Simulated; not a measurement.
# The vacancy V_O (site 1) in La2O3 (P-3m1) at charge +2

Aim: the structure, spin and electronic states of V_O (site 1) in La2O3 (P-3m1) with charge +2. The model is a cell of 30 host atoms with 1 O taken out.

Program: an electronic-structure code. Level of theory: plane-wave PAW DFT, PBEsol; relaxation and single points of a defect supercell at fixed charge in a uniform background. Results are calculated unless marked as measured.

**1. The structure**

The cell holds 29 atoms: 12 La and 17 O. Cell: a = 7.194 Å, b = 7.194 Å, c = 11.719 Å, α = 74.2°, β = 74.2°, γ = 56.1°. It derives from La2O3 (space group P-3m1). Nearest the centre at fractional (0.500, 0.500, 0.500): La20 at 2.70 Å, La4 at 2.70 Å, La14 at 2.70 Å, La11 at 2.70 Å, La12 at 2.70 Å, La13 at 2.70 Å, O26 at 3.11 Å, O6 at 3.11 Å. The cell carries charge +2.

Coordinates:

```xyz
29
Lattice="-1.9531 3.3829 6.0410 3.9062 0.0000 6.0410 5.8593 10.1486 0.0000" Properties=species:S:1:pos:R:3 pbc="T T T"
La    1.9531    1.1276    4.5587
La    0.0000    4.5105    4.5587
La    3.9062    2.2552    7.5234
La    1.9531    5.6381    7.5234
O     1.9531    1.1276    2.1385
O     3.9062    4.5105    8.1795
O     0.0000    2.2552    3.9025
O     1.9531    5.6381    9.9435
O     0.0000    0.0000    0.0000
O     1.9531    3.3829    6.0410
La    3.9062    4.5105    4.5587
La    1.9531    7.8934    4.5587
La    5.8593    5.6381    7.5234
La    3.9062    9.0210    7.5234
O     3.9062    4.5105    2.1385
O     5.8593    7.8934    8.1795
O     1.9531    5.6381    3.9025
O     3.9062    9.0210    9.9435
O     1.9531    3.3829    0.0000
La    5.8593    7.8934    4.5587
La    3.9062   11.2762    4.5587
La    7.8124    9.0210    7.5234
La    5.8593   12.4039    7.5234
O     5.8593    7.8934    2.1385
O     7.8124   11.2762    8.1795
O     3.9062    9.0210    3.9025
O     5.8593   12.4039    9.9435
O     3.9062    6.7657    0.0000
O     5.8593   10.1486    6.0410
```

Screening for the image-charge correction: ε∞ = (4.91, 4.91, 4.84), ε0 = (26.30, 26.30, 27.07), from a response run on this crystal (DFPT, PBEsol) at that run's own cell.

The cell's shortest repeat is 6.8 Å.

**2. Geometry, PBEsol**

Random displacements of about 0.05 Å break the site symmetry at the start, so that the relaxation can reach a distorted minimum if there is one. Forces are taken at one point at (¼, ¼, ¼). The cell holds 2 electrons fewer than the neutral one, with a uniform background that keeps it neutral on the whole.

Input file qp2.relax/input.yaml:

```yaml
crystal:
  lattice:
    - [-1.95310231, 3.3828725, 6.04102222]
    - [3.90620468, -3.0e-08, 6.04102222]
    - [1.95310236, 3.38287247, 0.0]
  atoms:
    - { symbol: La, position: [0.21064336, 0.54397669, 0.12268997] }
    - { symbol: La, position: [0.71064336, 0.04397669, 0.62268997] }
    - { symbol: La, position: [0.28935664, 0.95602331, 0.37731003] }
    - { symbol: La, position: [0.78935664, 0.45602331, 0.87731003] }
    - { symbol: O, position: [0.01033166, 0.343665, 0.32300167] }
    - { symbol: O, position: [0.51033166, 0.843665, 0.82300167] }
    - { symbol: O, position: [0.48966834, 0.156335, 0.17699833] }
    - { symbol: O, position: [0.98966834, 0.656335, 0.67699833] }
    - { symbol: O, position: [0.0, 0.0, 0.0] }
    - { symbol: O, position: [0.5, 0.5, 0.5] }
  supercell: [1, 1, 3]
  defects: [{ vacancy: 19 }]
total_charge: 2
basis:
  ecutwfc: 420
  xc_grid: 2
hamiltonian:
  xc: pbesol
  pseudopotentials: { kind: paw, paw: { folder: soft_1 }, xc_functional: pbe }
kpoints:
  mp_grid: { grid: [1, 1, 1], shift: [0.25, 0.25, 0.25] }
scf:
  occupations: { method: fixed }
  max_iter: 80
output:
  forces: true
  charged_corrections: { epsilon: [4.91, 4.91, 4.84], static_epsilon: [26.3, 26.3, 27.07] }
relax:
  f_tol: 0.02
  max_steps: 80
  random_displacement: { amplitude: 0.05, seed: 739 }
checkpoint:
  write: "../qp2.relax.run"
  compress: false
  write_wavefunctions: true
  write_every: 100000
```

Run with:

```
> dft run input.yaml --threads 4 --pin off --max-ram 7536MiB --backend cpu --events-out ev --progress --plain --runs-dir out
```

Numbers of over 12 decimals in the logs are rounded to 6 here.

The program printed:

```text
[... repeated set-up lines and file paths are left out, and long positions are rounded to six places ...]
Engine: dft, aarch64-unknown-linux-gnu
Pseudopotentials: kind: paw
Pseudopotential: La, paw, valence charge 11, recommended cutoff 420 eV (normal), soft_1/La.paw
Pseudopotential: O, paw, valence charge 6, recommended cutoff 420 eV (normal), soft_1/O.paw
Functional definition: PBEsol
  exchange = pbesol_x
  correlation = pbesol_c
Crystal: 29 atoms, lattice volume = 478.963 Å³
Basis set: ecut = 420 eV, 9291 PW (Γ), exchange–correlation on 100×100×160 points (8 copies of the dense FFT grid, shifted against one another)
Bands: 145, of which v1, the nominal top of the filled ones, is band 116 counted from 1 (115 counted from 0)
Symmetry: 1 space group operations
k-points: 1
Non-local potential: La, projectors of the file, l = 0: 3, l = 1: 2, l = 2: 2, l = 3: 3
Non-local potential: O, projectors of the file, l = 0: 2, l = 1: 2, l = 2: 1
PAW form: soft (Blöchl's): semilocal exchange-correlation on the pseudo side does not see the compensation charge
PAW frozen core: La, regenerated for the run's functional, and the local potential with it (the file was generated under x = pbe(κ = 0.804, μ = 0.219515), c = pbe(β = 0.066725))
PAW frozen core: O, regenerated for the run's functional, and the local potential with it (the file was generated under x = pbe(κ = 0.804, μ = 0.219515), c = pbe(β = 0.066725))
PAW one-centre angular grid: La, 590 points (default); XC on 64 Gauss nodes
PAW one-centre angular grid: O, 110 points (default); XC on 64 Gauss nodes
Initial density: superposition of atomic densities (chi_scale 0.1, normalization cell, long waves kept (reshape's long-wave potential 0.52 eV rms))
Initial wavefunctions: pseudopotential atomic-orbital guess
Functional: x = pbesol(κ = 0.804, μ = 0.123457), c = pbesol(β = 0.046)
SCF iter   1: F=—  HF=-83552.785063 eV  |F-HF|=—  |Δ(HF+E_count)|=         —  Δρ=6.27e-2  dr2=2.01e1  ethr=3.10e-3  ⟨swp⟩=4.0  Hψ=574  notcnv=0  defer=18
preconditioner: auto → Resta (q_TF=auto, 2.418 Å⁻¹)  ε∞=5.8  [insulator: Δε(μ)=0.969 eV  Ē_g=11.173 eV  n_scr=116 (ndim 8)  ℏωp=24.5 eV  f_vac=0.000  ε∞_Penn≈5.8]
SCF iter   2: F=—  HF=-83549.784491 eV  |F-HF|=—  |Δ(HF+E_count)|=    3.00e0  Δρ=3.24e-2  dr2=7.02e0  ethr=3.10e-3  ⟨swp⟩=5.0  Hψ=275  notcnv=0  defer=26
SCF iter   3: F=—  HF=-83548.938287 eV  |F-HF|=—  |Δ(HF+E_count)|=   8.46e-1  Δρ=1.76e-2  dr2=1.99e0  ethr=3.02e-3  ⟨swp⟩=3.0  Hψ=249  notcnv=0  defer=27
SCF iter   4: F=—  HF=-83548.766343 eV  |F-HF|=—  |Δ(HF+E_count)|=   1.72e-1  Δρ=8.31e-3  dr2=5.52e-1  ethr=8.56e-4  ⟨swp⟩=4.0  Hψ=126  notcnv=0  defer=27
SCF iter   5: F=—  HF=-83548.720661 eV  |F-HF|=—  |Δ(HF+E_count)|=   4.57e-2  Δρ=3.64e-3  dr2=9.24e-2  ethr=2.38e-4  ⟨swp⟩=5.0  Hψ=245  notcnv=0  defer=27
SCF iter   6: F=—  HF=-83548.717186 eV  |F-HF|=—  |Δ(HF+E_count)|=   3.48e-3  Δρ=1.23e-3  dr2=1.03e-2  ethr=3.98e-5  ⟨swp⟩=3.0  Hψ=174  notcnv=0  defer=27
SCF iter   7: F=—  HF=-83548.723785 eV  |F-HF|=—  |Δ(HF+E_count)|=   6.60e-3  Δρ=4.88e-4  dr2=1.24e-3  ethr=4.46e-6  ⟨swp⟩=4.0  Hψ=260  notcnv=0  defer=27
SCF iter   8: F=—  HF=-83548.723439 eV  |F-HF|=—  |Δ(HF+E_count)|=   3.46e-4  Δρ=3.16e-4  dr2=5.03e-4  ethr=5.33e-7  ⟨swp⟩=2.0  Hψ=226  notcnv=0  defer=27
SCF iter   9: F=—  HF=-83548.723401 eV  |F-HF|=—  |Δ(HF+E_count)|=   3.75e-5  Δρ=6.65e-5  dr2=2.68e-5  ethr=2.17e-7  ⟨swp⟩=3.0  Hψ=230  notcnv=0  defer=27
SCF iter  10: F=-83548.723418 eV  HF=-83548.723418 eV  |F-HF|=4.17e-7  |Δ(HF+E_count)|=   1.70e-5  Δρ=2.20e-5  dr2=2.24e-6  ethr=4.31e-9  ⟨swp⟩=5.0  Hψ=514  notcnv=0
SCF 1 converged in 10 iterations: F = -83548.723418 eV  dr2 = 2.24e-6
  greatest PAW one-centre occupation: 0.971 electrons in one spin orbital (limit 2), on the La atom at site 22 (counted from 0), in its partial waves of l = 0
relax step   1: F+E_penalty+E_count = -83548.72341776 eV  Δ(F+E_penalty+E_count) = +0.000e0 eV  max|allowed force component| = 2.598e0 eV/Å  Δτ_max = 0.0000 Å  (10 SCF iters, dr2 threshold 1.00e-5 eV, accepted)
[... the SCF cycles and remarks between the steps are left out from here to the last step ...]
relax step   2: F+E_penalty+E_count = -83550.33233511 eV  Δ(F+E_penalty+E_count) = -1.609e0 eV  max|allowed force component| = 9.366e-1 eV/Å  Δτ_max = 0.1948 Å  (8 SCF iters, dr2 threshold 1.00e-4 eV, accepted)
relax step   3: F+E_penalty+E_count = -83550.79245382 eV  Δ(F+E_penalty+E_count) = -4.601e-1 eV  max|allowed force component| = 3.165e-1 eV/Å  Δτ_max = 0.1631 Å  (7 SCF iters, dr2 threshold 5.48e-5 eV, accepted)
relax step   4: F+E_penalty+E_count = -83550.85135611 eV  Δ(F+E_penalty+E_count) = -5.890e-2 eV  max|allowed force component| = 5.966e-2 eV/Å  Δτ_max = 0.0905 Å  (7 SCF iters, dr2 threshold 1.14e-5 eV, accepted)
SCF iter   1: F=—  HF=-83550.855277 eV  |F-HF|=—  |Δ(HF+E_count)|=         —  Δρ=8.78e-4  dr2=3.06e-3  ethr=1.22e-5  ⟨swp⟩=6.0  Hψ=309  notcnv=0  defer=27
SCF iter   2: F=—  HF=-83550.854682 eV  |F-HF|=—  |Δ(HF+E_count)|=   5.95e-4  Δρ=4.41e-4  dr2=7.22e-4  ethr=1.32e-6  ⟨swp⟩=2.0  Hψ=208  notcnv=0  defer=27
SCF iter   3: F=—  HF=-83550.854553 eV  |F-HF|=—  |Δ(HF+E_count)|=   1.30e-4  Δρ=2.50e-4  dr2=2.71e-4  ethr=3.11e-7  ⟨swp⟩=2.0  Hψ=227  notcnv=0  defer=27
SCF iter   4: F=—  HF=-83550.854496 eV  |F-HF|=—  |Δ(HF+E_count)|=   5.63e-5  Δρ=4.34e-5  dr2=9.24e-6  ethr=1.17e-7  ⟨swp⟩=2.0  Hψ=174  notcnv=0  defer=27
SCF iter   5: F=—  HF=-83550.854045 eV  |F-HF|=—  |Δ(HF+E_count)|=   4.51e-4  Δρ=2.74e-5  dr2=3.18e-6  ethr=3.98e-9  ⟨swp⟩=2.0  Hψ=227  notcnv=0  defer=23
SCF iter   6: F=—  HF=-83550.854045 eV  |F-HF|=—  |Δ(HF+E_count)|=   4.29e-7  Δρ=7.28e-6  dr2=2.09e-7  ethr=1.37e-9  ⟨swp⟩=2.0  Hψ=212  notcnv=0  defer=23
SCF iter   7: F=-83550.854045 eV  HF=-83550.854045 eV  |F-HF|=9.14e-9  |Δ(HF+E_count)|=   1.02e-7  Δρ=2.22e-6  dr2=2.27e-8  ethr=4.31e-11  ⟨swp⟩=4.0  Hψ=485  notcnv=0
SCF 5 converged in 7 iterations: F = -83550.854045 eV  dr2 = 2.27e-8
relax step   5: F+E_penalty+E_count = -83550.85404516 eV  Δ(F+E_penalty+E_count) = -2.689e-3 eV  max|allowed force component| = 1.671e-2 eV/Å  Δτ_max = 0.0136 Å  (7 SCF iters, accepted)
NSCF: frozen V_eff on 1 k-points
the band table was solved once a step of the walk had ended and its energy, with any forces and stress, was formed, with the checks that follow a solve (946 applications of the Hamiltonian). They found nothing against the state; [...]
SCF converged after 7 iterations
Free energy (F): -83550.854045 eV
Harris-Foulkes:  -83550.854045 eV  (|F-HF|=9.14e-9)
Internal energy: -83550.854045 eV  (E = F + TS)
E sigma→0 (E₀):  -83550.854045 eV
Fermi energy:    9.681651 eV
--- Per-component energies (eV) ---
  E_band       = -65.561094
  E_kinetic    = 5096.546925
  E_local      = -9102.012822  (includes V_loc(G=0)·N_el)
  E_nonlocal   = 1953.100290
  E_hartree    = 3447.692982
  E_xc         = -2910.558046
  E_vxc        = -3286.798477  (∫ρ·V_xc dr)
  E_paw        = -66609.132172  (= ΣΔE_a)
  E_vpaw       = -1621.799931  (= ΣTr[D̂ρ^β])
  E_aug_tail   = 0.012855  (compensation charges beyond the density's cutoff)
  E_ewald      = -15429.132385
  E_core_change = 2.628329  (= ΣΔE_core)
  E_smearing   = -0.000000  (= −TS)
  E_closure    = 0.000000  (closes the sum)
  E_deformation_potential = 41.659637  (in the stress; not in F)
  Σ components = -83550.854045   (vs F -83550.854045, Δ=0.00e0)
--- Forces (eV/Å), atoms counted from 1 ---
  atom   1  La     0.00033664     0.00758547    -0.00047535
  atom   2  La    -0.00183469    -0.00506877     0.01408527
  atom   3  La    -0.00071350    -0.00704631     0.00116827
  atom   4  La    -0.00625361    -0.00378591     0.00046840
  atom   5  O      0.01103431     0.00494853     0.01671371
  atom   6  O     -0.00276276     0.00120063     0.00274963
  atom   7  O     -0.00326332    -0.00899423     0.00011784
  atom   8  O     -0.01629061    -0.00780456    -0.00079088
  atom   9  O     -0.00235568    -0.00445730     0.00044193
  atom  10  O      0.00526157    -0.00091606    -0.00073962
  atom  11  La    -0.00250907    -0.01110828     0.00253802
  atom  12  La    -0.00363484    -0.00647066     0.00392680
  atom  13  La    -0.00322703     0.00047402    -0.00436856
  atom  14  La     0.00226183     0.01121020    -0.00038019
  atom  15  O      0.00531164    -0.00198299    -0.00030033
  atom  16  O     -0.00162695    -0.00463496    -0.00545095
  atom  17  O      0.00156588     0.00579225     0.00423083
  atom  18  O      0.00074954     0.00569208    -0.00039664
  atom  19  O      0.00099096     0.00375877    -0.00263669
  atom  20  La     0.00732665     0.00201835    -0.00052148
  atom  21  La     0.00598259     0.01341417     0.00079683
  atom  22  La     0.00229964     0.00936062    -0.01226703
  atom  23  La     0.00148081    -0.00397384    -0.00464561
  atom  24  O      0.01339016     0.00948720     0.00083401
  atom  25  O     -0.00071672     0.00268695     0.00083345
  atom  26  O      0.00566140    -0.00086370    -0.00428660
  atom  27  O     -0.01173355    -0.00868164    -0.01662591
  atom  28  O     -0.00195731     0.00031274     0.00241424
  atom  29  O     -0.00472713    -0.00215661     0.00257083
  max |Σ_I F_I| component: 4.69e-5 eV/Å
--- Charged-cell corrections in eV (Makov–Payne, q = +2.000 e, ε = [26.300, 26.300, 27.070]) ---
  F (periodic)     = -83550.854045  (uncorrected; the corrections below are reported, never added to it)
  E_corr1          = +0.352925  (monopole, q²α_M/2ε̄L, of the cell on which ε is isotropic)
  F Makov-Payne    = -83550.501120  (F + E_corr1; no measured alignment; for a localised charge, not one spread in a band: unchecked)
  no potential alignment in this run, which stands beside a crystal: run the host's input off dft write-host-input, and read the two finished runs by dft place-levels (neither reads a slab, a wire or a sheet, whose cell leaves a vacuum)
--- Band table (eV) ---
  k-point 0: bands = ["-19.9504", "-19.8300", "-19.7733", "-19.7637", [... 137 left out ...] "14.9315", "14.9972", "15.0063", "15.0310"]
--- Relaxed structure (5 steps of the walk, 5 accepted, 0 SCFs on fresh bases) ---
  F+E_penalty+E_count = -83550.85404516 eV   max|allowed force component| = 1.671e-2 eV/Å
  atoms:
    - { symbol: La, position: [0.210284, 0.547877, 0.040249] }
    - { symbol: La, position: [0.695131, 0.051253, 0.210784] }
    - { symbol: La, position: [0.285748, 0.957861, 0.122507] }
    - { symbol: La, position: [0.780520, 0.460432, 0.278837] }
    - { symbol: O, position: [0.010485, 0.343889, 0.107184] }
    - { symbol: O, position: [0.490949, 0.842403, 0.289276] }
    - { symbol: O, position: [0.485702, 0.155070, 0.061371] }
    - { symbol: O, position: [0.967347, 0.664382, 0.219634] }
    - { symbol: O, position: [-0.000191, 0.000498, 0.000234] }
    - { symbol: O, position: [0.488016, 0.506062, 0.167652] }
    - { symbol: La, position: [0.181068, 0.565005, 0.361048] }
    - { symbol: La, position: [0.733602, 0.007369, 0.538413] }
    - { symbol: La, position: [0.266335, 0.993467, 0.461716] }
    - { symbol: La, position: [0.818822, 0.435806, 0.638993] }
    - { symbol: O, position: [-0.028858, 0.367435, 0.439219] }
    - { symbol: O, position: [0.530559, 0.814757, 0.596823] }
    - { symbol: O, position: [0.469299, 0.186078, 0.403358] }
    - { symbol: O, position: [1.028831, 0.633311, 0.560809] }
    - { symbol: O, position: [-0.019590, -0.002355, 0.334015] }
    - { symbol: La, position: [0.219368, 0.540297, 0.721255] }
    - { symbol: La, position: [0.713934, 0.042974, 0.877590] }
    - { symbol: La, position: [0.304689, 0.949535, 0.789274] }
    - { symbol: La, position: [0.789644, 0.452939, 0.959852] }
    - { symbol: O, position: [0.032474, 0.336438, 0.780456] }
    - { symbol: O, position: [0.514040, 0.845716, 0.938766] }
    - { symbol: O, position: [0.508857, 0.158288, 0.710867] }
    - { symbol: O, position: [0.989423, 0.657014, 0.892894] }
    - { symbol: O, position: [0.019250, 0.003345, 0.666015] }
    - { symbol: O, position: [0.511890, 0.494548, 0.832460] }
```

Elapsed: 27 s, on 4 threads of Arm Neoverse V1, shared host; peak memory 0.76 GiB.

Step by step:

```csv
step,energy less that of the first step (eV),largest force component (eV/Å)
1,0.0000,2.5979
2,-1.6089,0.9366
3,-2.0690,0.3165
4,-2.1279,0.0597
5,-2.1306,0.0167
```

The atoms that moved most (Å, from the sites as typed, ahead of the random displacement, the mean shift of all atoms taken out):

```csv
atom,dx,dy,dz,length
La11,0.061,-0.234,-0.054,0.248
La14,-0.061,0.234,0.054,0.247
O18,-0.158,0.151,0.096,0.238
O15,0.157,-0.151,-0.095,0.238
O17,0.219,0.043,0.055,0.229
O16,-0.218,-0.042,-0.054,0.229
La13,0.204,-0.052,0.085,0.227
La12,-0.204,0.052,-0.084,0.227
```

Final coordinates:

```xyz
29
Lattice="-1.9531 3.3829 6.0410 3.9062 0.0000 6.0410 5.8593 10.1486 0.0000" Properties=species:S:1:pos:R:3 pbc="T T T"
La    1.9652    1.1198    4.5801
La    0.0776    4.4907    4.5089
La    3.9013    2.2099    7.5127
La    1.9079    5.4702    7.4966
O     1.9508    1.1232    2.1408
O     4.0267    4.5966    8.0548
O     0.0167    2.2659    3.8709
O     1.9928    5.5014    9.8573
O     0.0037    0.0017    0.0019
O     2.0060    3.3523    6.0053
La    3.9689    4.2767    4.5070
La    1.7507    7.9458    4.4762
La    6.0658    5.5868    7.6105
La    3.8472    9.2549    7.5792
O     4.0652    4.3598    2.0454
O     5.6433    7.8517    8.1271
O     2.1737    5.6811    3.9591
O     3.7504    9.1718   10.0410
O     1.9862    3.3235   -0.1326
La    5.9081    8.0618    4.5892
La    3.9156   11.3215    4.5725
La    7.7386    9.0408    7.5768
La    5.8511   12.4124    7.5065
O     5.8237    8.0304    2.2286
O     7.8001   11.2661    8.2143
O     3.7896    8.9357    4.0302
O     5.8657   12.4087    9.9462
O     3.8779    6.8243    0.1365
O     5.8097   10.1800    6.0799
```

The largest force component ends at 0.0167 eV/Å, within the tolerance of 0.02 eV/Å. The energy fell by 2.13 eV, counted from the randomly displaced start.

Neighbours of the ideal centre at the end:

```csv
atom,distance (Å)
La4,2.791
La20,2.792
O18,2.890
O15,2.891
La12,2.913
O17,2.918
La13,2.918
O16,2.924
La11,2.924
La14,2.927
O26,2.961
O6,2.962
```

(Continued in part 2 of 2.)

[Logs are printed without paths, hosts, clocks, repeated set-up lines and the standing remarks that a program may print on its own settings, such as how far it seeks lower states.]

[Hosts, paths, dates, database ids (printed as entryN), source tags and the programs' standing remarks are cut or masked in the printed files.]

[A defect's name tells the site on which it was built; relaxed atoms can leave that site.]

[For some hosts the program warned that the k-mesh of the response run may be too coarse for force constants and the static dielectric constant; such warnings are not shown here.]
